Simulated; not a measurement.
## NiO (R-3m): converging a phonon calculation

How do the frequencies of NiO (R-3m) move with q mesh, k mesh and cutoff?

Method: DFT PBEsol, scalar-relativistic, plane waves, PAW.

**1. The structure**

It takes space group R-3m (No. 166, trigonal). Conventional cell: a = 2.923 Å, b = 2.923 Å, c = 7.088 Å, α = 90.00°, β = 90.00°, γ = 120.00°. Nearest to Ni lie 6 O at 2.06 Å. Nearest to O lie 6 Ni at 2.06 Å. Farther neighbours and most contacts between anions are not listed.

**2. Relaxing to small forces for the phonons**

Phonons need a cell at rest on their own settings, so the relaxation is repeated with tight tolerances on forces and stress on the k mesh and occupations of the first response run.

The input, input.yaml:

```yaml
crystal:
  lattice:
    - [2.0668527764, 0.0, -2.0668527764]
    - [2.0668527764, -2.0668527764, 0.0]
    - [-2.0390409449, -2.0390409449, -4.1058937214]
  atoms:
    - { symbol: Ni, position: [0.0, 0.5, 0.5], spin: -1.42 }
    - { symbol: Ni, position: [0.0, 0.0, 0.0], spin: 1.42 }
    - { symbol: O, position: [0.5, 0.25, 0.75] }
    - { symbol: O, position: [0.5, 0.75, 0.25] }
kpoints:
  mp_grid: { grid: [12, 12, 12] }
hamiltonian:
  xc: pbesol
scf:
  occupations: { method: gaussian, width: 0.02 }
output:
  forces: true
  stress: true
  eigenvalues: true
  populations: true
magnetization:
  spin_polarized: true
relax:
  adjacent_minimum: "off"
  f_tol: 0.001
  max_steps: 60
  cell: { stress_tol: 0.01 }
```

Started as:

```bash
dft run input.yaml --threads 4 --pin off --max-ram 7168MiB --backend cpu --events-out ev --progress --plain --runs-dir out
```

Numbers of over 12 decimals in the logs are rounded to 6 here.

What it wrote:

```text
Engine: dft, aarch64-unknown-linux-gnu
Pseudopotentials: kind: paw
Pseudopotential: Ni, paw, valence charge 18, recommended cutoff 420 eV (normal), Ni.paw
Pseudopotential: O, paw, valence charge 6, recommended cutoff 420 eV (normal), O.paw
Functional definition: PBEsol
  exchange = pbesol_x
  correlation = pbesol_c
Crystal: 4 atoms, lattice volume = 34.961 Å³
[...]
- { symbol: Ni, position: [5.551115123125783e-17, 0.0, 0.0] }
    - { symbol: O, position: [0.500000, 0.25, 0.75] }
    - { symbol: O, position: [0.500000, 0.75, 0.25] }
--- Löwdin populations: 4 sites ---
  site symbol       q [e]    m [muB]
     0     Ni     16.9929    -1.2580
     1     Ni     16.9929     1.2580
     2      O      6.8922     0.0000
     3      O      6.8922     0.0000
  spilling = 0.004789 (of n_electrons = 48.000000)
[key lines of the parts left out:]
SCF converged after 9 iterations
Magnetization: 0.0000 μB (24.0000 up, 24.0000 down)
Free energy (F): -12729.079773 eV
Fermi energy:    15.076870 eV
P = ⅓ Tr σ = -0.0035 GPa (-0.035 kbar)
```

Run time: 16 s. Hardware: 4 threads of Arm Neoverse V1, shared host; peak memory 0.58 GiB.

Little changed from the start: no atom moved by 0.005 Å and no cell edge by 0.1 %.

Numbers from this step:

| Property | Result |
| --- | --- |
| absolute magnetization | 2.858 μB |
| site moments | -1.289, 1.289, 5.06e-17, -2.88e-17 μB |
| pressure | -0.003479 GPa |
| gap on the k-mesh | 0.7497 eV |
| volume per atom | 8.740 Å³ |
| gap by spin | 0.7497, 0.7497 eV |
| direct gap on mesh | 0.9369 eV |

The forces vanish by symmetry and the pressure is -0.003 GPa, within the tolerances set. The cell now holds 8.74 Å³/atom.

**3. Linear response at the zone centre**

The zone centre is the only wavevector solved here; it holds the modes that light can see, as far as symmetry allows. The response to a homogeneous field gives the Born charges and the dielectric tensor.

input.yaml, the sections that differ from step 2:

```yaml
crystal:
  lattice:
    - [2.0668727463, 0.0, -2.0668727463]
    - [2.0668727463, -2.0668727463, 0.0]
    - [-2.0389386787, -2.0389386787, -4.1058114251]
  atoms:
    - { symbol: Ni, position: [0.0, 0.5, 0.5], spin: -1.42 }
    - { symbol: Ni, position: [0.0, 0.0, 0.0], spin: 1.42 }
    - { symbol: O, position: [0.5, 0.25, 0.75] }
    - { symbol: O, position: [0.5, 0.75, 0.25] }
output:
  eigenvalues: true
  populations: true
phonons:
  method: dfpt
  dielectric: true
  rigid_motions: translations
# kpoints, hamiltonian, scf, magnetization: as in step 2
# relax: removed
```

What it wrote:

```text
[...]
Crystal: 4 atoms, lattice volume = 34.960 Å³
Basis set: ecut = 420 eV, 675 PW (Γ), exchange–correlation on 72×72×72 points (8 copies of the dense FFT grid, shifted against one another)
Bands: 31, of which v1, the nominal top of the filled ones, is band 24 counted from 1 (23 counted from 0)
Symmetry: 12 space group operations
[...]
k-points: 189 of 1728
[...]
Starting moments: Σ|m| = 2.84 μB on 2 of 4 sites
[...]
SCF 1 converged in 11 iterations: F = -12729.079773 eV  dr2 = 1.55e-10
[...]
a single point of the input's cell can leave the moments in the input for a lower state (scf.lower_state_search): this run first made a single point of its cell. This run's own SCFs start from the density of the state that the single point found, with the moments in the input. The single point stayed on the moments in the input.
k-points: 476 of 1728 (irreducible under 2 space group operations, time reversal used)
[...]
Stability of the state it starts from, as read at its close in the collinear treatment: not read negative (Ritz values of 1 − χ₀K, real part plus size of imaginary part, from 0.68 to 0.90, by its mixing steps under the symmetry group of the SCF that read it); its run was given moments
[...]
SCF iter   4: F=-12729.079773 eV  HF=-12729.079773 eV  |F-HF|=3.64e-11  |Δ(HF+E_count)|=  5.46e-12  Δρ=2.01e-7 (↑2.01e-7 ↓2.01e-7)  dr2=4.30e-11  dr2_m=4.02e-13  M=0.000 μB ∫|m|=2.860 μB  ethr=1.00e-12  ⟨swp⟩=4.1  Hψ=65920  notcnv=0
SCF 2 converged in 4 iterations: F = -12729.079773 eV  dr2 = 4.30e-11
NSCF: frozen V_eff on 5 k-points
DFPT response loops at Γ: preconditioner auto → Resta (q_TF=auto, 2.876 Å⁻¹)  ε∞=8.9 (no band partly filled); β = 1.00, the filter's whole step (`scf.mixing.beta` (0.30) is not read by the response loops at its default; to damp them type it under 1.00, their step now; it binds the ground state too); Broyden in place of MSR1
── the response to a field inside a basis, on 12×12×12 k-points: an SCF that follows is theirs, and a resumed run solves both again ──
Bands: 25, of which v1, the nominal top of the filled ones, is band 24 counted from 1 (23 counted from 0)
k-points: 474 of 1728 (irreducible under 4 space group operations)
[...]
Eigensolver: Dense (948 Hₖ)
SCF iter   1: F=—  HF=-12729.073903 eV  |F-HF|=—  |Δ(HF+E_count)|=         —  Δρ=3.43e-4 (↑3.43e-4 ↓3.43e-4)  dr2=3.35e-5  dr2_m=1.21e-6  M=0.000 μB ∫|m|=2.861 μB  β_m=0.30  ethr=1.00e-1
[...]
SCF iter   6: F=-12729.073885 eV  HF=-12729.073885 eV  |F-HF|=5.24e-9  |Δ(HF+E_count)|=  7.86e-10  Δρ=5.12e-6 (↑5.12e-6 ↓5.12e-6)  dr2=7.12e-9  dr2_m=5.35e-9  M=0.000 μB ∫|m|=2.860 μB  ethr=1.48e-10
SCF 1 converged in 6 iterations: F = -12729.073885 eV  dr2 = 7.12e-9
[...]
SCF converged after 4 iterations
Magnetization: 0.0000 μB (24.0000 up, 24.0000 down)
Absolute magnetization: 2.8599 μB (∫|ρ↑−ρ↓|, with the PAW one-centre terms)
[...]
Per-site moments (μB) at R_I (Å): [(-1.289033, 0.849714), (1.289033, 0.849714), (9.195884997002479e-17, 0.849714), (-7.019694096660334e-17, 0.849714)]
Free energy (F): -12729.079773 eV
[...]
Internal energy: -12729.079773 eV  (E = F + TS)
E sigma→0 (E₀):  -12729.079773 eV
Fermi energy:    15.076870 eV
[...]
--- Band table (eV; the first three rows and the last of 952) ---
  k-point 0 ↑: bands = [... 20 lower, 13.0676, 14.0754, 14.0754, 14.4114, 16.7163, 16.7163, 16.9316, 20.6430, ... 3 higher]
  k-point 1 ↑: bands = [... 20 lower, 13.2199, 14.0665, 14.0665, 14.3862, 16.6844, 16.6844, 17.0690, 20.6509, ... 3 higher]
  k-point 2 ↑: bands = [... 20 lower, 13.5300, 14.0462, 14.0462, 14.3161, 16.5926, 16.5926, 17.4392, 20.6527, ... 3 higher]
  k-point 475 ↓: bands = [... 20 lower, 13.9112, 14.2915, 14.4555, 14.5856, 16.7516, 16.8051, 20.7380, 21.6093, ... 3 higher]
--- Phonons (Γ-DFPT): 3 representative perturbations + reference, on 476 of 1728 k-points (Σ response iterations 10) ---
  k mesh reduced under 2 symmetry operations, with k and −k counted as one. Each operation leaves every solved perturbation unchanged. A smaller set is not considered because the run solves the response to a homogeneous field
  ASR residual: 2.968e-4 → 0.000e0 eV/Å²; symmetrization residual: 1.771e-6 eV/Å²
  ASR residual per site (eV/Å²): 9.74e-5 1.00e-4 2.97e-4 2.97e-4
  Γ frequencies (cm⁻¹): 0.00 0.00 0.00 191.05 191.05 273.30 273.30 277.19 322.49 373.00 373.00 431.77
  ε∞ (high-frequency dielectric tensor):
       22.362876     0.217037     0.217037
        0.217037    22.362876     0.217037
        0.217037     0.217037    22.362876
  ε⁰ (static dielectric tensor: ions relaxed, cell fixed):
       32.239162     2.448715     2.448715
        2.448715    32.239162     2.448715
        2.448715     2.448715    32.239162
  ε⁰ − ε∞ (ionic part):
        9.876286     2.231678     2.231678
        2.231678     9.876286     2.231678
        2.231678     2.231678     9.876286
  softest optical mode at Γ: 191.05 cm⁻¹; the repairs (sum rule, projections) moved no ω² at Γ by more than (2.33 cm⁻¹)²
  Born effective charges Z* (e; rows j = field, columns β = displacement):
    site 0:
         2.31324    0.13377    0.13377
         0.13377    2.31324    0.13377
         0.13377    0.13377    2.31324
    site 1:
         2.31324    0.13377    0.13377
         0.13377    2.31324    0.13377
         0.13377    0.13377    2.31324
    site 2:
        -2.31324   -0.13377   -0.13377
        -0.13377   -2.31324   -0.13377
        -0.13377   -0.13377   -2.31324
    site 3:
        -2.31324   -0.13377   -0.13377
        -0.13377   -2.31324   -0.13377
        -0.13377   -0.13377   -2.31324
  Z* charge neutrality: 2.868e-3 e pre-enforcement
  solved inside a basis spanned on kpoints, on 12×12×12 k-points, its susceptibility summed on 16×16×12: ε∞ is read to err by 6.9e-2, Z* by 2.0e-2 e (field_mesh: kpoints solves on kpoints); Z* is corrected for what the basis lacks
  optical modes at Γ without the LO–TO term, one row a degenerate level:
      ω (cm⁻¹)  modes    IR ((D/Å)²/amu)
        191.05      2             0.0000
        273.30      2             0.0000
        277.19      1             0.0000
        322.49      1            24.4449
        373.00      2            34.8673
        431.77      1             0.0000
  optical modes at Γ + LO–TO along q̂ = [1.0000, 0.0000, 0.0000]:
      ω (cm⁻¹)  modes    IR ((D/Å)²/amu)
        191.05      2             0.0000
        273.30      2             0.0000
        277.19      1             0.0000
        337.43      1            23.1942
        373.00      1            17.4336
        428.02      1            18.6843
        431.77      1             0.0000
  optical modes at Γ + LO–TO along q̂ = [0.0000, 1.0000, 0.0000]:
      ω (cm⁻¹)  modes    IR ((D/Å)²/amu)
        191.05      2             0.0000
        273.30      2             0.0000
        277.19      1             0.0000
        337.43      1            23.1942
        373.00      1            17.4336
        428.02      1            18.6843
        431.77      1             0.0000
  optical modes at Γ + LO–TO along q̂ = [0.0000, 0.0000, 1.0000]:
      ω (cm⁻¹)  modes    IR ((D/Å)²/amu)
        191.05      2             0.0000
        273.30      2             0.0000
        277.19      1             0.0000
        337.43      1            23.1942
        373.00      1            17.4336
        428.02      1            18.6843
        431.77      1             0.0000
--- Löwdin populations: 4 sites ---
  site symbol       q [e]    m [muB]
     0     Ni     16.9929    -1.2580
     1     Ni     16.9929     1.2580
     2      O      6.8922     0.0000
     3      O      6.8922     0.0000
  spilling = 0.004789 (of n_electrons = 48.000000)
```

Run time: 7.3 min. Hardware: 4 threads; peak memory 4.7 GiB.

Numbers from this step:

```yaml
absolute_magnetization: 2.860 μB
site_moments: -1.289, 1.289, 9.20e-17, -7.02e-17 μB
sum_rule_residual_before_enforcement: 2.97e-4 eV/Å²
miss_of_the_charge_sum_rule: 0.002868 e
estimated_error_of_the_dielectric_tensor: 0.06946
estimated_error_of_the_born_charges: 0.02008 e
highest_optical_mode_at_the_zone_centre_no_lo_to_term: 431.8 cm⁻¹
lowest_optical_zone_centre_mode: 191.1 cm⁻¹
mean_high_frequency_dielectric_constant: 22.36
largest_born_charge_third_of_the_trace: 2.313 e
mean_static_dielectric_constant: 32.24
top_of_the_zone_centre_spectrum_with_the_field: 431.8 cm⁻¹
```

Without the LO-TO term. Patterns of degenerate modes are one choice out of their space. The modes at Γ (shares of kinetic energy by element, %):

```
mode  frequency (cm⁻¹)  Ni %  O %
   1               0.0    79   21
   2               0.0    79   21
   3               0.0    79   21
   4             191.1   100    0
   5             191.1   100    0
   6             273.3     0  100
   7             273.3     0  100
   8             277.2   100    0
   9             322.5    21   79
  10             373.0    21   79
  11             373.0    21   79
  12             431.8     0  100
```

Displacements in mode 4 (191.1 cm⁻¹), the largest set to 1:
```
Ni1 -1.00  0.66  0.34
Ni2  1.00 -0.66 -0.34
O3   0.00  0.00  0.00
O4   0.00  0.00  0.00
```

Displacements in mode 12 (431.8 cm⁻¹), the largest set to 1:
```
Ni1  0.00  0.00  0.00
Ni2  0.00  0.00  0.00
O3   1.00  1.00  1.00
O4  -1.00 -1.00 -1.00
```

Before it was imposed, the acoustic sum rule was missed by 3.0e-4 eV/Å² and the charge sum rule by 0.0029 e. Small misses are needed for a sound result but don't prove that mesh and cutoff are converged. The lowest optical mode is real, 191 cm⁻¹.

(Continued in part 2 of 2.)

[Logs are printed without paths, hosts, clocks, repeated set-up lines and the standing remarks that a program may print on its own settings, such as how far it seeks lower states.]

[Hosts, paths, dates, database ids (printed as entryN), source tags and the programs' standing remarks are cut or masked in the printed files.]
